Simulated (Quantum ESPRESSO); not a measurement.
## SrMn2As2: magnetism against biaxial strain

Aim: follow moments and order energies of SrMn2As2 with biaxial strain.

Program: Quantum ESPRESSO 7.5. Level of theory: PBE; plane waves with GBRV 1.5 PBE potentials, no spin-orbit coupling. Results are calculated unless marked as measured.

## 1. The structure

It takes space group P-3m1 (No. 164, trigonal). Conventional cell: a = 4.076 Å, b = 4.076 Å, c = 7.351 Å, α = 90.00°, β = 90.00°, γ = 120.00°. Nearest to Sr lie 6 As at 3.14 Å. Nearest to Mn lie 4 As at 2.43 to 2.48 Å. Nearest to As lie 4 Mn at 2.43 to 2.48 Å and 3 Sr at 3.14 Å. Farther neighbours are not listed.

The cell comes from Materials Project 2023-11-01, a database of computed structures, and need not be the stable phase.

## 2. Biaxial 0.96, ferro ++

Lengths in the Cartesian xy plane scale by the factor; z is kept. Atoms keep their fractional places. Seeded atoms are those given a starting moment.

pw.in

```
&CONTROL
  calculation = 'scf'
  prefix = 'pwscf'
  outdir = './tmp'
  pseudo_dir = './pseudo'
  disk_io = 'nowf'
  tprnfor = .true.
  tstress = .true.
/
&SYSTEM
  ibrav = 0
  nat = 5
  ntyp = 3
  ecutwfc = 40
  ecutrho = 280
  nbnd = 38
  occupations = 'smearing'
  smearing = 'fd'
  degauss = 0.00367493
  nspin = 2
  starting_magnetization(1) = 0
  starting_magnetization(2) = 0.2333
  starting_magnetization(3) = 0
/
&ELECTRONS
  conv_thr = 1d-08
  electron_maxstep = 150
  mixing_beta = 0.3
/
ATOMIC_SPECIES
Sr     87.6200 sr_pbe_v1.uspp.F.UPF
Mn     54.9380 mn_pbe_v1.5.uspp.F.UPF
As     74.9216 as_pbe_v1.uspp.F.UPF
CELL_PARAMETERS bohr
   7.3949850975    0.0000000000    0.0000000000
  -3.6974925489    6.4042449551    0.0000000000
   0.0000000000    0.0000000000   13.8922592442
ATOMIC_POSITIONS crystal
Sr      0.0000000000    0.0000000000    0.0000000000
Mn      0.6666666700    0.3333333300    0.3876830000
Mn      0.3333333300    0.6666666700    0.6123170000
As      0.6666666700    0.3333333300    0.7179570000
As      0.3333333300    0.6666666700    0.2820430000
K_POINTS automatic
8 8 4 0 0 0
```

Started as:

```console
OMP_NUM_THREADS=1 mpirun -n 2 pw.x -nk 2 -in pw.in > pw.out
```

The program printed:

```text
Program PWSCF v.7.5 starts

     Message from routine setup:
     using ibrav=0 with symmetry is DISCOURAGED, use correct ibrav instead

     K-points division:     npool     =       2
     Subspace diagonalization in iterative solution of the eigenvalue problem:

     bravais-lattice index     =            0
     lattice parameter (alat)  =       7.3950  a.u.
     unit-cell volume          =     657.9276 (a.u.)^3
     number of atoms/cell      =            5
     number of atomic types    =            3
     number of electrons       =        50.00
     number of Kohn-Sham states=           38
     kinetic-energy cutoff     =      40.0000  Ry
     charge density cutoff     =     280.0000  Ry
     scf convergence threshold =      1.0E-08
     mixing beta               =       0.3000
     number of iterations used =            8  plain     mixing
     Exchange-correlation= SLA  PW   PBE  PBE
                           (   1   4   3   4   0   0   0)

     celldm(1)=   7.394985  celldm(2)=   0.000000  celldm(3)=   0.000000
     celldm(4)=   0.000000  celldm(5)=   0.000000  celldm(6)=   0.000000

     crystal axes: (cart. coord. in units of alat)
               a(1) = (   1.000000   0.000000   0.000000 )
               a(2) = (  -0.500000   0.866025   0.000000 )
               a(3) = (   0.000000   0.000000   1.878605 )

     reciprocal axes: (cart. coord. in units 2 pi/alat)
               b(1) = (  1.000000  0.577350 -0.000000 )
               b(2) = (  0.000000  1.154701  0.000000 )
               b(3) = (  0.000000 -0.000000  0.532310 )

     PseudoPot. # 1 for Sr read from file:
     sr_pbe_v1.uspp.F.UPF
     Pseudo is Ultrasoft + core correction, Zval = 10.0

     PseudoPot. # 2 for Mn read from file:
     mn_pbe_v1.5.uspp.F.UPF
     Pseudo is Ultrasoft + core correction, Zval = 15.0

     PseudoPot. # 3 for As read from file:
     as_pbe_v1.uspp.F.UPF
     Pseudo is Ultrasoft + core correction, Zval =  5.0

     atomic species   valence    mass     pseudopotential
     Sr               10.00    87.62000     Sr( 1.00)
     Mn               15.00    54.93800     Mn( 1.00)
     As                5.00    74.92160     As( 1.00)

     Starting magnetic structure
     atomic species   magnetization
     Sr              0.000
     Mn              0.233
     As              0.000

     12 Sym. Ops., with inversion, found

   Cartesian axes

     site n.     atom                  positions (alat units)
         1        Sr     tau(   1) = (   0.0000000   0.0000000   0.0000000  )
         2        Mn     tau(   2) = (   0.5000000   0.2886751   0.7283034  )
         3        Mn     tau(   3) = (  -0.0000000   0.5773503   1.1503020  )
         4        As     tau(   4) = (   0.5000000   0.2886751   1.3487579  )
         5        As     tau(   5) = (  -0.0000000   0.5773503   0.5298475  )

     number of k points=    35  Fermi-Dirac smearing, width (Ry)=  0.0037
                       cart. coord. in units 2pi/alat
        k(    1) = (   0.0000000   0.0000000   0.0000000), wk =   0.0039062
        k(    2) = (   0.0000000   0.0000000   0.1330774), wk =   0.0078125
        k(    3) = (   0.0000000   0.0000000  -0.2661549), wk =   0.0039062
        k(    4) = (   0.0000000   0.1443376   0.0000000), wk =   0.0234375
        k(    5) = (   0.0000000   0.1443376   0.1330774), wk =   0.0234375
        [... 30 further k-points ...]

     Dense  grid:    52045 G-vectors     FFT dimensions: (  40,  40,  75)

     Smooth grid:    22477 G-vectors     FFT dimensions: (  30,  30,  60)

     Check: negative core charge=   -0.000020
     Generating pointlists ...
     new r_m :   0.3232 (alat units)  2.3904 (a.u.) for type    1
     new r_m :   0.2518 (alat units)  1.8623 (a.u.) for type    2
     new r_m :   0.2518 (alat units)  1.8623 (a.u.) for type    3

     Initial potential from superposition of free atoms

     starting charge      48.9657, renormalised to      50.0000

     negative rho (up, down):  3.312E-02 3.313E-02
     Starting wfcs are   47 randomized atomic wfcs

     Self-consistent Calculation

     iteration #  1     ecut=    40.00 Ry     beta= 0.30
     Davidson diagonalization with overlap
     ethr =  1.00E-02,  avg # of iterations =  3.1

     negative rho (up, down):  3.287E-02 3.289E-02

     total energy              =    -572.96849691 Ry
     estimated scf accuracy    <       1.38232475 Ry

     total magnetization       =     5.40 Bohr mag/cell
     absolute magnetization    =     5.72 Bohr mag/cell

     iteration #  2     ecut=    40.00 Ry     beta= 0.30
     Davidson diagonalization with overlap
     ethr =  2.76E-03,  avg # of iterations =  2.2

     negative rho (up, down):  3.285E-02 3.289E-02

     total energy              =    -573.07878409 Ry
     estimated scf accuracy    <       0.91236406 Ry

     total magnetization       =     5.00 Bohr mag/cell
     absolute magnetization    =     5.68 Bohr mag/cell

     [... further iterations left out ...]

     iteration # 14     ecut=    40.00 Ry     beta= 0.30
     Davidson diagonalization with overlap
     ethr =  1.62E-10,  avg # of iterations =  2.4

     negative rho (up, down):  3.344E-02 3.354E-02

     total energy              =    -573.25770005 Ry
     estimated scf accuracy    <       0.00000004 Ry

     total magnetization       =     5.03 Bohr mag/cell
     absolute magnetization    =     5.63 Bohr mag/cell

     iteration # 15     ecut=    40.00 Ry     beta= 0.30
     Davidson diagonalization with overlap
     ethr =  8.14E-11,  avg # of iterations =  2.0

     negative rho (up, down):  3.344E-02 3.354E-02

     Magnetic moment per site  (integrated on atomic sphere of radius R)
     atom   1 (R=0.323)  charge=  8.1152  magn=  0.0021
     atom   2 (R=0.252)  charge= 13.0819  magn=  2.4195
     atom   3 (R=0.252)  charge= 13.0819  magn=  2.4195
     atom   4 (R=0.252)  charge=  2.6428  magn= -0.0876
     atom   5 (R=0.252)  charge=  2.6428  magn= -0.0876

     End of self-consistent calculation

     [... lines left out ...]
     the Fermi energy is    10.6702 ev

!    total energy              =    -573.25770009 Ry
     estimated scf accuracy    <          1.5E-09 Ry
     smearing contrib. (-TS)   =      -0.00230500 Ry
     internal energy E=F+TS    =    -573.25539509 Ry

     The total energy is F=E-TS. E is the sum of the following terms:
     one-electron contribution =    -350.52498419 Ry
     hartree contribution      =     194.42119270 Ry
     xc contribution           =    -134.94567936 Ry
     ewald contribution        =    -282.20592424 Ry

     total magnetization       =     5.03 Bohr mag/cell
     absolute magnetization    =     5.63 Bohr mag/cell

     convergence has been achieved in  15 iterations

     negative rho (up, down):  3.344E-02 3.354E-02

     Forces acting on atoms (cartesian axes, Ry/au):

     atom    1 type  1   force =     0.00000000    0.00000000    0.00000000
     atom    2 type  2   force =     0.00000000    0.00000000    0.01835726
     atom    3 type  2   force =     0.00000000    0.00000000   -0.01835726
     atom    4 type  3   force =     0.00000000    0.00000000    0.00153715
     atom    5 type  3   force =    -0.00000000   -0.00000000   -0.00153715

     Total force =     0.026052     Total SCF correction =     0.000150

     Computing stress (Cartesian axis) and pressure

     negative rho (up, down):  3.344E-02 3.354E-02
          total   stress  (Ry/bohr**3)                   (kbar)     P=       50.12
   0.00044520   0.00000000   0.00000000           65.49        0.00        0.00
   0.00000000   0.00044520   0.00000000            0.00       65.49        0.00
   0.00000000   0.00000000   0.00013182            0.00        0.00       19.39

=------------------------------------------------------------------------------=
   JOB DONE.
=------------------------------------------------------------------------------=
```

Wall time 54 s (2 MPI ranks of AMD EPYC 9R45, shared host); peak memory 0.45 GiB.

Spin moment in the atom's sphere by atom:

| atom | spin moment in the atom's sphere (μB) |
| --- | --- |
| Sr1 | 0.00 |
| Mn2 | 2.42 |
| Mn3 | 2.42 |
| As4 | -0.09 |
| As5 | -0.09 |

Numbers from this step:

```yaml
smearing_term_ts: 0.03136 eV
pressure: 5.012 GPa
magnetization: 5.027 μB
absolute_magnetization: 5.627 μB
final_state: ferromagnetic
```

## 3. Biaxial 0.96, antiferro +-

Changes to pw.in since step 2:

```diff
@@ -12,6 +12,6 @@
   nat = 5
-  ntyp = 3
+  ntyp = 4
   ecutwfc = 40
   ecutrho = 280
-  nbnd = 38
+  nbnd = 34
   occupations = 'smearing'
@@ -22,3 +22,4 @@
   starting_magnetization(2) = 0.2333
-  starting_magnetization(3) = 0
+  starting_magnetization(3) = -0.2333
+  starting_magnetization(4) = 0
 /
@@ -31,3 +32,4 @@
 Sr     87.6200 sr_pbe_v1.uspp.F.UPF
-Mn     54.9380 mn_pbe_v1.5.uspp.F.UPF
+Mn1    54.9380 mn_pbe_v1.5.uspp.F.UPF
+Mn2    54.9380 mn_pbe_v1.5.uspp.F.UPF
 As     74.9216 as_pbe_v1.uspp.F.UPF
@@ -39,4 +41,4 @@
 Sr      0.0000000000    0.0000000000    0.0000000000
-Mn      0.6666666700    0.3333333300    0.3876830000
-Mn      0.3333333300    0.6666666700    0.6123170000
+Mn1     0.6666666700    0.3333333300    0.3876830000
+Mn2     0.3333333300    0.6666666700    0.6123170000
 As      0.6666666700    0.3333333300    0.7179570000
```

The program printed:

```text
     [... lines left out ...]
Program PWSCF v.7.5 starts
     [... lines left out ...]
     number of atoms/cell      =            5
     [... lines left out ...]
     number of electrons       =        50.00
     number of Kohn-Sham states=           34
     kinetic-energy cutoff     =      40.0000  Ry
     charge density cutoff     =     280.0000  Ry
     scf convergence threshold =      1.0E-08
     [... lines left out ...]
      6 Sym. Ops. (no inversion) found
     [... lines left out ...]
     number of k points=    35  Fermi-Dirac smearing, width (Ry)=  0.0037
     [... lines left out ...]
     iteration # 15     ecut=    40.00 Ry     beta= 0.30
     [... lines left out ...]
     Magnetic moment per site  (integrated on atomic sphere of radius R)
     atom   1 (R=0.323)  charge=  8.1113  magn=  0.0000
     atom   2 (R=0.252)  charge= 13.0629  magn=  3.0256
     atom   3 (R=0.252)  charge= 13.0629  magn= -3.0256
     atom   4 (R=0.252)  charge=  2.6697  magn=  0.0223
     atom   5 (R=0.252)  charge=  2.6697  magn= -0.0223
     [... lines left out ...]
     the Fermi energy is    10.9282 ev
!    total energy              =    -573.27620575 Ry
     estimated scf accuracy    <          5.0E-09 Ry
     smearing contrib. (-TS)   =      -0.00207971 Ry
     [... lines left out ...]
     total magnetization       =     0.00 Bohr mag/cell
     absolute magnetization    =     7.04 Bohr mag/cell
     convergence has been achieved in  15 iterations
     [... lines left out ...]
     Total force =     0.037774     Total SCF correction =     0.000337
     [... lines left out ...]
          total   stress  (Ry/bohr**3)                   (kbar)     P=       96.48
     [... lines left out ...]
```

It took 54 s on 2 MPI ranks; peak memory 0.45 GiB.

Spin moment in the atom's sphere by atom:

| atom | spin moment in the atom's sphere (μB) |
| --- | --- |
| Sr1 | 0.00 |
| Mn2 | 3.03 |
| Mn3 | -3.03 |
| As4 | 0.02 |
| As5 | -0.02 |

This step gave:

```
smearing term TS       : 0.02830 eV
pressure               : 9.648 GPa
magnetization          : 0 μB
absolute magnetization : 7.039 μB
final state            : antiferromagnetic
```

## 4. Biaxial 0.96, no spin polarisation

pw.in

```
&CONTROL
  calculation = 'scf'
  prefix = 'pwscf'
  outdir = './tmp'
  pseudo_dir = './pseudo'
  disk_io = 'nowf'
  tprnfor = .true.
  tstress = .true.
/
&SYSTEM
  ibrav = 0
  nat = 5
  ntyp = 3
  ecutwfc = 40
  ecutrho = 280
  nbnd = 34
  occupations = 'smearing'
  smearing = 'fd'
  degauss = 0.00367493
/
&ELECTRONS
  conv_thr = 1d-08
  electron_maxstep = 150
  mixing_beta = 0.3
/
ATOMIC_SPECIES
Sr     87.6200 sr_pbe_v1.uspp.F.UPF
Mn     54.9380 mn_pbe_v1.5.uspp.F.UPF
As     74.9216 as_pbe_v1.uspp.F.UPF
CELL_PARAMETERS bohr
   7.3949850975    0.0000000000    0.0000000000
  -3.6974925489    6.4042449551    0.0000000000
   0.0000000000    0.0000000000   13.8922592442
ATOMIC_POSITIONS crystal
Sr      0.0000000000    0.0000000000    0.0000000000
Mn      0.6666666700    0.3333333300    0.3876830000
Mn      0.3333333300    0.6666666700    0.6123170000
As      0.6666666700    0.3333333300    0.7179570000
As      0.3333333300    0.6666666700    0.2820430000
K_POINTS automatic
8 8 4 0 0 0
```

The program printed:

```text
     [... lines left out ...]
Program PWSCF v.7.5 starts
     [... lines left out ...]
     number of atoms/cell      =            5
     [... lines left out ...]
     number of electrons       =        50.00
     number of Kohn-Sham states=           34
     kinetic-energy cutoff     =      40.0000  Ry
     charge density cutoff     =     280.0000  Ry
     scf convergence threshold =      1.0E-08
     [... lines left out ...]
     12 Sym. Ops., with inversion, found
     [... lines left out ...]
     number of k points=    35  Fermi-Dirac smearing, width (Ry)=  0.0037
     [... lines left out ...]
     iteration # 13     ecut=    40.00 Ry     beta= 0.30
     [... lines left out ...]
     the Fermi energy is    10.5833 ev
!    total energy              =    -573.19570527 Ry
     estimated scf accuracy    <          5.8E-09 Ry
     smearing contrib. (-TS)   =      -0.00568540 Ry
     [... lines left out ...]
     convergence has been achieved in  13 iterations
     [... lines left out ...]
     Total force =     0.070067     Total SCF correction =     0.000168
     [... lines left out ...]
          total   stress  (Ry/bohr**3)                   (kbar)     P=      -11.97
     [... lines left out ...]
```

The job ended after 28 s (2 MPI ranks; peak memory 0.37 GiB).

This step gave:

```
smearing term TS : 0.07735 eV
pressure         : -1.197 GPa
final state      : non-magnetic (no spin polarisation)
```

## 5. Biaxial 1.04, ferro ++

Changes to pw.in since step 4:

```diff
@@ -15,3 +15,3 @@
   ecutrho = 280
-  nbnd = 34
+  nbnd = 38
   occupations = 'smearing'
@@ -19,2 +19,6 @@
   degauss = 0.00367493
+  nspin = 2
+  starting_magnetization(1) = 0
+  starting_magnetization(2) = 0.2333
+  starting_magnetization(3) = 0
 /
@@ -30,4 +34,4 @@
 CELL_PARAMETERS bohr
-   7.3949850975    0.0000000000    0.0000000000
-  -3.6974925489    6.4042449551    0.0000000000
+   8.0112338556    0.0000000000    0.0000000000
+  -4.0056169279    6.9379320347    0.0000000000
    0.0000000000    0.0000000000   13.8922592442
```

The program printed:

```text
     [... lines left out ...]
Program PWSCF v.7.5 starts
     [... lines left out ...]
     number of atoms/cell      =            5
     [... lines left out ...]
     number of electrons       =        50.00
     number of Kohn-Sham states=           38
     kinetic-energy cutoff     =      40.0000  Ry
     charge density cutoff     =     280.0000  Ry
     scf convergence threshold =      1.0E-08
     [... lines left out ...]
     12 Sym. Ops., with inversion, found
     [... lines left out ...]
     number of k points=    35  Fermi-Dirac smearing, width (Ry)=  0.0037
     [... lines left out ...]
     iteration # 13     ecut=    40.00 Ry     beta= 0.30
     [... lines left out ...]
     Magnetic moment per site  (integrated on atomic sphere of radius R)
     atom   1 (R=0.312)  charge=  8.1727  magn=  0.0206
     atom   2 (R=0.236)  charge= 13.0422  magn=  3.1166
     atom   3 (R=0.236)  charge= 13.0422  magn=  3.1166
     atom   4 (R=0.236)  charge=  2.6642  magn= -0.0911
     atom   5 (R=0.236)  charge=  2.6642  magn= -0.0911
     [... lines left out ...]
     the Fermi energy is     8.8491 ev
!    total energy              =    -573.26101406 Ry
     estimated scf accuracy    <          9.9E-09 Ry
     smearing contrib. (-TS)   =      -0.00375889 Ry
     [... lines left out ...]
     total magnetization       =     6.74 Bohr mag/cell
     absolute magnetization    =     7.33 Bohr mag/cell
     convergence has been achieved in  13 iterations
     [... lines left out ...]
     Total force =     0.016146     Total SCF correction =     0.000142
     [... lines left out ...]
          total   stress  (Ry/bohr**3)                   (kbar)     P=      -28.08
     [... lines left out ...]
```

Run time: 54 s. Hardware: 2 MPI ranks; peak memory 0.52 GiB; 1.8 min of CPU time.

Numbers from this step:

| Item | Value |
| --- | --- |
| smearing term TS | 0.05114 eV |
| pressure | -2.808 GPa |
| magnetization | 6.738 μB |
| absolute magnetization | 7.328 μB |
| final state | ferromagnetic |
| largest moment | 3.117 μB |

## 6. A faulty input

One input was spoiled on purpose, to see how the program answers.

Changes to pw.in since step 5:

```diff
@@ -11,3 +11,3 @@
   ibrav = 0
-  nat = 5
+  nat = 6
   ntyp = 3
@@ -26,3 +26,3 @@
   conv_thr = 1d-08
-  electron_maxstep = 150
+  electron_maxstep = 100
   mixing_beta = 0.3
@@ -33,6 +33,6 @@
 As     74.9216 as_pbe_v1.uspp.F.UPF
-CELL_PARAMETERS bohr
-   8.0112338556    0.0000000000    0.0000000000
-  -4.0056169279    6.9379320347    0.0000000000
-   0.0000000000    0.0000000000   13.8922592442
+CELL_PARAMETERS angstrom
+   4.0763099881    0.0000000000    0.0000000000
+  -2.0381549941    3.5301880034    0.0000000000
+   0.0000000000    0.0000000000    7.3514670000
 ATOMIC_POSITIONS crystal
```

The program printed:

```text
     [... lines left out ...]
Program PWSCF v.7.5 starts
     Error in routine read_cards (6):
     wrong number of columns in ATOMIC_POSITIONS
 %%%%%%%%%%%%%%%%%%%%%%%%%%%%%%%%%%%%%%%%%%%%%%%%%%%%%%%%%%%%%%%%%%%%%%%%%%%%%%
     stopping ...
```

It took 0.62 s on 2 MPI ranks; peak memory 0.05 GiB.

The program refused the input before any cycle.

The program's message: “read_cards (6): wrong number of columns in ATOMIC_POSITIONS”

The fault put into the input: a wrong number of atoms.

## 7. All points

The runs not shown differ from these in the moved quantity alone.

States, by row:

| biaxial | ferro ++ | antiferro +- | no spin polarisation |
| --- | --- | --- | --- |
| 0.96 | ferromagnetic | antiferromagnetic | non-magnetic |
| 0.98 | ferromagnetic | antiferromagnetic | non-magnetic |
| 1 | ferromagnetic | antiferromagnetic | non-magnetic |
| 1.02 | ferromagnetic | antiferromagnetic | non-magnetic |
| 1.04 | ferromagnetic | antiferromagnetic | non-magnetic |

Table of largest site moment by biaxial:

| biaxial (factor) | ferro ++ (μB) | antiferro +- (μB) |
| --- | --- | --- |
| 0.9600 | 2.42 | 3.03 |
| 0.9800 | 2.59 | 3.21 |
| 1.0000 | 2.75 | 3.34 |
| 1.0200 | 2.98 | 3.46 |
| 1.0400 | 3.12 | 3.56 |

The energy less that of the parallel start by biaxial; values in meV a seeded atom:

| biaxial (factor) | antiferro +- | no spin polarisation |
| --- | --- | --- |
| 0.9600 | -126 | 422 |
| 0.9800 | -204 | 500 |
| 1.0000 | -280 | 584 |
| 1.0200 | -344 | 681 |
| 1.0400 | -395 | 789 |

Table of energy over the lowest by biaxial; values in meV an atom:

| biaxial (factor) | ferro ++ | antiferro +- | no spin polarisation |
| --- | --- | --- | --- |
| 0.9600 | 167 | 117 | 336 |
| 0.9800 | 143 | 61.4 | 343 |
| 1.0000 | 137 | 25.2 | 371 |
| 1.0200 | 143 | 5.27 | 415 |
| 1.0400 | 158 | 0 | 473 |

## 8. Summary of results

```
moment, parallel start       : 2.42 to 3.12 μB
states met from these starts : antiferromagnetic and ferromagnetic
```

In words: The moment of the parallel start goes from 2.42 μB at 0.96 to 3.12 μB at 1.04. The net moment of the cell goes from 5.03 to 6.74 μB. The radius of the spheres follows the nearest distance, so part of the change of the site moments is the spheres'. The largest moment of the start antiferro +- lies between 3.03 and 3.56 μB. The start antiferro +- lies under the parallel one at every finished point, by 126 to 395 meV a seeded atom.

[Logs and program files are shortened in this print: banners, set-up blocks, solver, clock and traceback lines can be left out without a mark of their own.]

[Logs are printed without paths, hosts, clocks, repeated set-up lines and the standing remarks that a program may print on its own settings, such as how far it seeks lower states.]

[Hosts, paths, dates, database ids (printed as entryN), source tags and the programs' standing remarks are cut or masked in the printed files.]

[Where a cell is said to come from a database of computed structures, the database is the Materials Project.]
